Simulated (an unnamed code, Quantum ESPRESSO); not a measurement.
# KF (Carobbiite): band edges in two programs, part 3 of 4

Wanted: the same band-edge quantities of KF (Carobbiite) from two programs at one cell.

Quantum ESPRESSO 7.5 and the unnamed code; DFT PBE, scalar-relativistic, plane waves, PseudoDojo stringent norm-conserving pseudopotentials (the session's first sound run).

So far. Step 4 (Effective masses, Quantum ESPRESSO): The refined gap is 5.994 eV, within a few meV of the value on the ground-state mesh. The valence top is threefold here, which spin–orbit coupling would split. Step 6 (Deformation potentials, Quantum ESPRESSO): One per cent more volume, by uniform scaling, moves the gap of 5.99 eV by -50 meV.

### 7. Zone-centre phonons and dielectric response, Quantum ESPRESSO

The response to fields and displacements at Γ gives ε∞, the Born charges and the optical modes.

This step: DFT PBE, scalar-relativistic, plane waves, PseudoDojo stringent norm-conserving pseudopotentials (Quantum ESPRESSO 7.5).

Contents of ph.in:

```
phonons
&inputph
   prefix = 'x'
   outdir = './tmp'
   fildyn = 'g.dyn'
   tr2_ph = 1.0d-16
   epsil = .true.
/
0.000000000 0.000000000 0.000000000
```

Contents of scf.in:

```
&control
   calculation = 'scf'
   prefix = 'x'
   outdir = './tmp'
   pseudo_dir = './pseudo'
   tprnfor = .true.
   tstress = .true.
/
&system
   ibrav = 0
   nat = 2
   ntyp = 2
   ecutwfc = 84.0
   occupations = 'fixed'
   nbnd = 10
/
&electrons
   conv_thr = 1.0d-12
   mixing_beta = 0.7
   electron_maxstep = 100
/
ATOMIC_SPECIES
 K      39.0983  K.upf
 F      18.9984  F.upf
CELL_PARAMETERS angstrom
     0.000000000    2.707274737    2.707274737
     2.707274737    0.000000000    2.707274737
     2.707274737    2.707274737    0.000000000
ATOMIC_POSITIONS crystal
 K      0.000000000   0.000000000   0.000000000
 F      0.500000000   0.500000000   0.500000000
K_POINTS automatic
 6 6 6 0 0 0
```

Launch:

```console
> OMP_NUM_THREADS=1 mpirun -n 4 ph.x -nk 4 -in ph.in > ph.out
```

Numbers of over 12 decimals in the logs are rounded to 6 here.

What it wrote:

```text
[banner, memory and clock lines left out]
Program PHONON v.7.5

     ./tmp/x.save/

     IMPORTANT: XC functional enforced from input :
     Exchange-correlation= PBE
                           (   1   4   3   4   0   0   0)
     Any further DFT definition will be discarded
     Please, verify this is what you really want

     G-vector sticks info

     Reading collected, re-writing distributed wavefunctions in ./tmp/

     Number and degeneracy of irreps per q-point
       N         xq(1)         xq(2)         xq(3)   N irreps
       1   0.000000000   0.000000000   0.000000000       2
        3   3

     Calculation of q =    0.0000000   0.0000000   0.0000000

     phonons

     bravais-lattice index     =            0
     lattice parameter (alat)  =       7.2351  a.u.
     unit-cell volume          =     267.8080 (a.u.)^3
     number of atoms/cell      =            2
     number of atomic types    =            2
     kinetic-energy cut-off    =      84.0000  Ry
     charge density cut-off    =     336.0000  Ry
     convergence threshold     =      1.0E-16
     beta                      =       0.7000
     number of iterations used =            4
     Exchange-correlation= PBE
                           (   1   4   3   4   0   0   0)

     celldm(1)=    7.23513  celldm(2)=    0.00000  celldm(3)=    0.00000
     celldm(4)=    0.00000  celldm(5)=    0.00000  celldm(6)=    0.00000

     crystal axes: (cart. coord. in units of alat)
               a(1) = (  0.0000  0.7071  0.7071 )
               a(2) = (  0.7071  0.0000  0.7071 )
               a(3) = (  0.7071  0.7071  0.0000 )

     reciprocal axes: (cart. coord. in units 2 pi/alat)
               b(1) = ( -0.7071  0.7071  0.7071 )
               b(2) = (  0.7071 -0.7071  0.7071 )
               b(3) = (  0.7071  0.7071 -0.7071 )

     Atoms inside the unit cell:

     Cartesian axes

     site n.  atom      mass           positions (alat units)
        1  K      39.0983   tau(    1) = (    0.00000    0.00000    0.00000  )
        2  F      18.9984   tau(    2) = (    0.70711    0.70711    0.70711  )

     Computing dynamical matrix for
                    q = (   0.0000000   0.0000000   0.0000000 )

     49 Sym.Ops. (with q -> -q+G )

     G cutoff =  445.5248  (  27941 G-vectors)     FFT grid: ( 45, 45, 45)
     number of k points=    16
                       cart. coord. in units 2pi/alat
        k(    1) = (   0.0000000   0.0000000   0.0000000), wk =   0.0092593
        k(    2) = (   0.1178511   0.1178511  -0.1178511), wk =   0.0740741
        k(    3) = (   0.2357023   0.2357023  -0.2357023), wk =   0.0740741
        k(    4) = (  -0.3535534  -0.3535534   0.3535534), wk =   0.0370370
        k(    5) = (   0.2357023   0.0000000  -0.0000000), wk =   0.0555556
        k(    6) = (   0.3535534   0.1178511  -0.1178511), wk =   0.2222222
        k(    7) = (  -0.2357023  -0.4714045   0.4714045), wk =   0.2222222
        k(    8) = (  -0.1178511  -0.3535534   0.3535534), wk =   0.2222222
        k(    9) = (   0.0000000  -0.2357023   0.2357023), wk =   0.1111111
        k(   10) = (   0.4714045   0.0000000  -0.0000000), wk =   0.0555556
        k(   11) = (  -0.1178511  -0.5892557   0.5892557), wk =   0.2222222
        k(   12) = (  -0.0000000  -0.4714045   0.4714045), wk =   0.1111111
        k(   13) = (  -0.7071068   0.0000000   0.0000000), wk =   0.0277778
        k(   14) = (  -0.2357023  -0.4714045   0.7071068), wk =   0.2222222
        k(   15) = (  -0.1178511  -0.3535534   0.5892557), wk =   0.2222222
        k(   16) = (  -0.7071068   0.2357023   0.0000000), wk =   0.1111111

     PseudoPot. # 1 for K  read from file:
     ./pseudo/K.upf
     Pseudo is Norm-conserving + core correction, Zval =  9.0
     Using radial grid of 2222 points,  6 beta functions with:
                l(1) =   0
                l(2) =   0
                l(3) =   1
                l(4) =   1
                l(5) =   2
                l(6) =   2

     PseudoPot. # 2 for F  read from file:
     ./pseudo/F.upf
     Pseudo is Norm-conserving + core correction, Zval =  7.0
     Using radial grid of  832 points,  5 beta functions with:
                l(1) =   0
                l(2) =   0
                l(3) =   1
                l(4) =   1
                l(5) =   2

     Mode symmetry, O_h (m-3m)  point group:

     Electric field:
     Dielectric constant
     Born effective charges as d Force / d E

     Atomic displacements:
     There are    2 irreducible representations

     Representation     1      3 modes -  To be done

     Representation     2      3 modes -  To be done

     Alpha used in Ewald sum =   2.8000

     Electric Fields Calculation

      thresh= 1.000E-02 alpha_mix =  0.700 |ddv_scf|^2 =  3.559E-08

      thresh= 1.886E-05 alpha_mix =  0.700 |ddv_scf|^2 =  5.536E-09

      thresh= 7.441E-06 alpha_mix =  0.700 |ddv_scf|^2 =  3.950E-10

      thresh= 1.987E-06 alpha_mix =  0.700 |ddv_scf|^2 =  3.284E-12

      thresh= 1.812E-07 alpha_mix =  0.700 |ddv_scf|^2 =  5.258E-14

      thresh= 2.293E-08 alpha_mix =  0.700 |ddv_scf|^2 =  7.791E-16

      thresh= 2.791E-09 alpha_mix =  0.700 |ddv_scf|^2 =  6.197E-17

     End of electric fields calculation

          Dielectric constant in cartesian axis

          (       1.955074735       0.000000000      -0.000000000 )
          (       0.000000000       1.955074735      -0.000000000 )
          (      -0.000000000      -0.000000000       1.955074735 )

          Effective charges (d Force / dE) in cartesian axis without acoustic sum rule applied (asr)

           atom    1  K     Mean Z*:        1.13345
      Ex  (        1.13345       -0.00000       -0.00000 )
      Ey  (       -0.00000        1.13345        0.00000 )
      Ez  (       -0.00000        0.00000        1.13345 )
           atom    2  F     Mean Z*:       -1.13340
      Ex  (       -1.13340       -0.00000       -0.00000 )
      Ey  (       -0.00000       -1.13340       -0.00000 )
      Ez  (       -0.00000       -0.00000       -1.13340 )

          Effective charges Sum: Mean:        0.00005
              0.00005       -0.00000       -0.00000
             -0.00000        0.00005       -0.00000
             -0.00000       -0.00000        0.00005

          Effective charges (d Force / dE) in cartesian axis with asr applied:
           atom    1  K     Mean Z*:        1.13342
      E*x (        1.13342        0.00000        0.00000 )
      E*y (       -0.00000        1.13342        0.00000 )
      E*z (        0.00000        0.00000        1.13342 )
           atom    2  F     Mean Z*:       -1.13342
      E*x (       -1.13342       -0.00000       -0.00000 )
      E*y (        0.00000       -1.13342       -0.00000 )
      E*z (       -0.00000       -0.00000       -1.13342 )

     Representation #   1 modes #   1   2   3

     Self-consistent Calculation

      thresh= 1.000E-02 alpha_mix =  0.700 |ddv_scf|^2 =  6.242E-07

      thresh= 7.901E-05 alpha_mix =  0.700 |ddv_scf|^2 =  5.017E-09

      thresh= 7.083E-06 alpha_mix =  0.700 |ddv_scf|^2 =  4.441E-10

      thresh= 2.107E-06 alpha_mix =  0.700 |ddv_scf|^2 =  6.727E-12

      thresh= 2.594E-07 alpha_mix =  0.700 |ddv_scf|^2 =  1.781E-13

      thresh= 4.220E-08 alpha_mix =  0.700 |ddv_scf|^2 =  1.095E-15

      thresh= 3.310E-09 alpha_mix =  0.700 |ddv_scf|^2 =  1.171E-16

      thresh= 1.082E-09 alpha_mix =  0.700 |ddv_scf|^2 =  8.063E-19

     End of self-consistent calculation

     Convergence has been achieved

     Representation #   2 modes #   4   5   6

     Self-consistent Calculation

      thresh= 1.000E-02 alpha_mix =  0.700 |ddv_scf|^2 =  5.378E-07

      thresh= 7.334E-05 alpha_mix =  0.700 |ddv_scf|^2 =  6.360E-08

      thresh= 2.522E-05 alpha_mix =  0.700 |ddv_scf|^2 =  7.760E-10

      thresh= 2.786E-06 alpha_mix =  0.700 |ddv_scf|^2 =  1.802E-12

      thresh= 1.342E-07 alpha_mix =  0.700 |ddv_scf|^2 =  2.114E-14

      thresh= 1.454E-08 alpha_mix =  0.700 |ddv_scf|^2 =  3.281E-16

      thresh= 1.811E-09 alpha_mix =  0.700 |ddv_scf|^2 =  4.107E-18

     End of self-consistent calculation

     Convergence has been achieved

     Number of q in the star =    1
     List of q in the star:
          1   0.000000000   0.000000000   0.000000000

          Dielectric constant in cartesian axis

          (       1.955074735       0.000000000      -0.000000000 )
          (       0.000000000       1.955074735      -0.000000000 )
          (      -0.000000000      -0.000000000       1.955074735 )

          Effective charges (d Force / dE) in cartesian axis without acoustic sum rule applied (asr)

           atom    1  K     Mean Z*:        1.13345
      Ex  (        1.13345       -0.00000       -0.00000 )
      Ey  (       -0.00000        1.13345        0.00000 )
      Ez  (       -0.00000        0.00000        1.13345 )
           atom    2  F     Mean Z*:       -1.13340
      Ex  (       -1.13340       -0.00000       -0.00000 )
      Ey  (       -0.00000       -1.13340       -0.00000 )
      Ez  (       -0.00000       -0.00000       -1.13340 )

          Effective charges Sum: Mean:        0.00005
              0.00005       -0.00000       -0.00000
             -0.00000        0.00005       -0.00000
             -0.00000       -0.00000        0.00005

          Effective charges (d Force / dE) in cartesian axis with asr applied:
           atom    1  K     Mean Z*:        1.13342
      E*x (        1.13342        0.00000        0.00000 )
      E*y (       -0.00000        1.13342        0.00000 )
      E*z (        0.00000        0.00000        1.13342 )
           atom    2  F     Mean Z*:       -1.13342
      E*x (       -1.13342       -0.00000       -0.00000 )
      E*y (        0.00000       -1.13342       -0.00000 )
      E*z (       -0.00000       -0.00000       -1.13342 )

     Diagonalizing the dynamical matrix

     q = (    0.000000000   0.000000000   0.000000000 )

 **************************************************************************
     freq (    1) =      -0.116863 [THz] =      -3.898114 [cm-1]
     freq (    2) =      -0.116863 [THz] =      -3.898114 [cm-1]
     freq (    3) =      -0.116863 [THz] =      -3.898114 [cm-1]
     freq (    4) =       4.952224 [THz] =     165.188401 [cm-1]
     freq (    5) =       4.952224 [THz] =     165.188401 [cm-1]
     freq (    6) =       4.952224 [THz] =     165.188401 [cm-1]
 **************************************************************************

     Mode symmetry, O_h (m-3m)  point group:

     freq (   1-   3) =         -3.9  [cm-1]   --> T_1u G_15  G_4- I
     freq (   4-   6) =        165.2  [cm-1]   --> T_1u G_15  G_4- I
```

This step gave:

```
Γ frequencies : -3.9, -3.9, -3.9, 165.2, 165.2, 165.2 cm⁻¹ (negative: imaginary), no sum rule, no LO-TO term
Γ symmetry    : T_1u G_15 G_4- I, T_1u G_15 G_4- I, T_1u G_15 G_4- I, T_1u G_15 G_4- I, T_1u G_15 G_4- I, T_1u G_15 G_4- I
```

ε∞:

```
1.96 0.00 0.00
0.00 1.96 0.00
0.00 0.00 1.96
```

Born charge (rows field, columns displacement), before the sum rule (e), principal values of the symmetric part by kind of site:

| atom | atoms with these values | low | middle | high | mean |
| --- | --- | --- | --- | --- | --- |
| K1 | 1 | 1.13 | 1.13 | 1.13 | 1.13 |
| F2 | 1 | -1.13 | -1.13 | -1.13 | -1.13 |

In full for K1:

```
1.13 0.00 0.00
0.00 1.13 0.00
0.00 0.00 1.13
```

Normalised displacements of the dynamical-matrix file; no sum rule. The modes at Γ (shares of kinetic energy by element, %):

| mode | frequency (cm⁻¹) | symmetry | K % | F % |
| --- | --- | --- | --- | --- |
| 1 | -3.9 | T_1u G_15 G_4- I | 67 | 33 |
| 2 | -3.9 | T_1u G_15 G_4- I | 67 | 33 |
| 3 | -3.9 | T_1u G_15 G_4- I | 67 | 33 |
| 4 | 165.2 | T_1u G_15 G_4- I | 33 | 67 |
| 5 | 165.2 | T_1u G_15 G_4- I | 33 | 67 |
| 6 | 165.2 | T_1u G_15 G_4- I | 33 | 67 |

Displacements in mode 5 (165.2 cm⁻¹), the largest set to 1:
```
K1  -0.27  0.06 -0.49
F2   0.56 -0.11  1.00
```

The ε∞ is isotropic, 1.96. Mean Born charge (rows field, columns displacement), before the sum rule: K1 1.13, F2 -1.13 e.

### 8. Modes, infrared intensities and the static constant, Quantum ESPRESSO

The dynamical matrix is diagonalised with the sum rule, and the modes' dipoles give the ionic part of the static constant.

Contents of dynmat.in:

```
&input
   fildyn = 'g.dyn'
   asr = 'simple'
   fileig = 'dynmat.eig'
   lperm = .true.
/
```

Launch:

```console
> dynmat.x -in dynmat.in > dynmat.out
```

What it wrote:

```text
[banner, memory and clock lines left out]
Program DYNMAT v.7.5

     Reading Dynamical Matrix from file g.dyn
     ...Force constants read
     ...epsilon and Z* read
     A direction for q was not specified:TO-LO splitting will be absent

     Polarizability (A^3 units)
     multiply by 0.758519 for Clausius-Mossotti correction
         3.016161    0.000000   -0.000000
         0.000000    3.016161   -0.000000
        -0.000000   -0.000000    3.016161

     IR activities are in (D/A)^2/amu units

# mode   [cm-1]    [THz]      IR
    1      0.00    0.0000    0.0000
    2      0.00    0.0000    0.0000
    3      0.00    0.0000    0.0000
    4    165.26    4.9543    2.3181
    5    165.26    4.9543    2.3181
    6    165.26    4.9543    2.3181

Electronic dielectric permittivity tensor (relative, adimensional)
         1.955075    0.000000   -0.000000
         0.000000    1.955075   -0.000000
        -0.000000   -0.000000    1.955075

 ... with zone-center polar mode contributions
         6.516775   -0.000000    0.000000
        -0.000000    6.516775    0.000000
         0.000000    0.000000    6.516775
```

This step gave:

| Quantity | Value |
| --- | --- |
| frequencies | 0, 0, 0, 165.3, 165.3, 165.3 cm⁻¹ |

Unit eigenvectors of the mass-weighted matrix after the sum rule; no LO-TO term. The modes at Γ (shares of kinetic energy by element, %):

| mode | frequency (cm⁻¹) | symmetry | K % | F % |
| --- | --- | --- | --- | --- |
| 1 | 0.0 | T_1u G_15 G_4- I | 67 | 33 |
| 2 | 0.0 | T_1u G_15 G_4- I | 67 | 33 |
| 3 | 0.0 | T_1u G_15 G_4- I | 67 | 33 |
| 4 | 165.3 | T_1u G_15 G_4- I | 33 | 67 |
| 5 | 165.3 | T_1u G_15 G_4- I | 33 | 67 |
| 6 | 165.3 | T_1u G_15 G_4- I | 33 | 67 |

Each mode apart, no LO-TO term. Lines of the infrared spectrum (strongest = 100):

| position (cm⁻¹) | lines merged | label | IR intensity, relative |
| --- | --- | --- | --- |
| 165 | 3 | T_1u G_15 G_4- I | 100 |

ε₀ (ions relaxed, fixed cell):

```
6.52 0.00 0.00
0.00 6.52 0.00
0.00 0.00 6.52
```

The highest mode in this list at Γ, 165.3 cm⁻¹, has its largest share on F (67 % of the kinetic energy). The infrared spectrum is led by the line at 165 cm⁻¹ (T_1u G_15 G_4- I).

### 9. Bands over the whole zone, the unnamed code

This step: DFT PBE, scalar-relativistic, plane waves, PAW (unnamed code).

Contents of input.yaml:

```yaml
crystal:
  lattice:
    - [0.0, 2.707274737, 2.707274737]
    - [2.707274737, 0.0, 2.707274737]
    - [2.707274737, 2.707274737, 0.0]
  atoms:
    - { symbol: K, position: [0.0, 0.0, 0.0] }
    - { symbol: F, position: [0.5, 0.5, 0.5] }
kpoints:
  mp_grid: { grid: [6, 6, 6] }
  band_path:
    path:
      - [[0.0, 0.0, 0.0], [0.5, 0.0, 0.5], [0.625, 0.25, 0.625]]
      - [[0.375, 0.375, 0.75], [0.0, 0.0, 0.0], [0.5, 0.5, 0.5], [0.5, 0.25, 0.75], [0.5, 0.0, 0.5]]
    npoints: 8
hamiltonian:
  xc: pbe
scf:
  occupations: { method: gaussian, width: 0.01 }
  n_extra_bands: 8
output:
  eigenvalues: true
  boltztrap: { nscf_kmesh: [22, 22, 22] }
checkpoint:
  read: start.run
  write: ck
  compress: false
  write_wavefunctions: false
  write_every: 100000
```

Launch:

```console
> dft run input.yaml --threads 4 --pin off --max-ram 9216MiB --backend cpu --events-out ev --progress --plain --runs-dir out
```

What it wrote:

```text
Warning: checkpoint.read: basis.xc_grid differs: saved 2, current 1 (points along each axis for each point of the dense box; where the key is left out runs that use forces, runs that use the stress, dielectric runs by a finite field, finite-displacement phonons, runs of phonons.displacement_patterns under a GGA or a meta-GGA, phonons by method: dfpt, dielectric runs by the response, runs on support functions, runs on [...]
[...]
--- Band table (eV; the first three rows and the last of 16) ---
  k-point 0: bands = [... 4 lower, -8.3188, 1.1951, 1.1951, 1.1951, 7.1731, 11.7573, 11.7573, 11.7573, ... 4 higher]
  k-point 1: bands = [... 4 lower, -8.3275, 0.9755, 1.1132, 1.1132, 7.8908, 11.3800, 12.0960, 12.0960, ... 4 higher]
  k-point 2: bands = [... 4 lower, -8.3446, 0.6083, 0.9554, 0.9554, 9.4283, 11.1139, 12.7616, 12.7616, ... 4 higher]
  k-point 15: bands = [... 4 lower, -8.4269, 0.8961, 0.9890, 1.0686, 10.0626, 11.6135, 11.9091, 14.3760, ... 4 higher]
[key lines of the parts left out:]
SCF converged after 3 iterations
Free energy (F): -2348.803062 eV
Fermi energy:    4.184102 eV
```

Wall time 1.9 s (4 threads); peak memory 0.33 GiB.

Numbers from this step:

```
free energy                         : -2348.8031 eV
energy per atom                     : -1174.4015 eV
gap on the ground-state mesh        : 5.978 eV
direct gap on the ground-state mesh : 5.978 eV
```

Electronic bands along the path, in eV, zero at the Fermi level of the run; v1 is the highest filled band, c1 the lowest empty one:

| point | v3 | v2 | v1 | c1 | c2 |
| --- | --- | --- | --- | --- | --- |
| Γ | -2.99 | -2.99 | -2.99 | 2.99 | 7.57 |
| halfway | -3.45 | -3.04 | -3.04 | 4.75 | 6.12 |
| X | -3.22 | -3.05 | -3.05 | 5.19 | 7.10 |
| halfway | -3.21 | -3.13 | -3.09 | 5.39 | 7.32 |
| U | -3.31 | -3.19 | -3.17 | 5.88 | 7.53 |
| jump to K | -3.31 | -3.19 | -3.17 | 5.88 | 7.53 |
| halfway | -3.50 | -3.24 | -3.07 | 4.99 | 6.73 |
| Γ | -2.99 | -2.99 | -2.99 | 2.99 | 7.57 |
| halfway | -3.40 | -3.15 | -3.15 | 4.46 | 6.98 |
| L | -3.74 | -3.31 | -3.31 | 5.92 | 7.33 |
| halfway | -3.53 | -3.25 | -3.23 | 6.26 | 6.91 |
| W | -3.37 | -3.16 | -3.16 | 6.61 | 6.61 |
| halfway | -3.21 | -3.21 | -3.09 | 5.59 | 7.50 |
| X | -3.22 | -3.05 | -3.05 | 5.19 | 7.10 |

The electronic bands as a text plot (rows in eV, shown from -3.7 to 5.7 only):

```
    5.5 |       +++    ++     ++               +             ++
    5.1 |          ++++         +            ++                ++
    4.7 |     ++
    4.3 |                        ++         +
    4.0 |    +                             +
    3.6 |  ++                      ++    ++
    3.2 |++                          ++++
    2.8 |
    2.4 |
    2.0 |
    1.6 |
    1.2 |
    0.8 |
    0.4 |
    0.0 |
   -0.4 |
   -0.8 |
   -1.2 |
   -1.6 |
   -2.0 |
   -2.4 |
   -2.8 |
   -3.1 |********************************************************
   -3.5 |    ******        ********         ****************
         Γ           X  U|K            Γ         L        W     X
```

The path shows a direct gap of 5.98 eV (valence top at Γ, conduction bottom at Γ).

[end of part 3 of 4]

[Launcher and loader lines and one remark on files are left out of these logs.]

[Logs are printed without paths, hosts, clocks, repeated set-up lines and the standing remarks that a program may print on its own settings, such as how far it seeks lower states.]

[Hosts, paths, dates, database ids (printed as entryN), source tags and the programs' standing remarks are cut or masked in the printed files.]
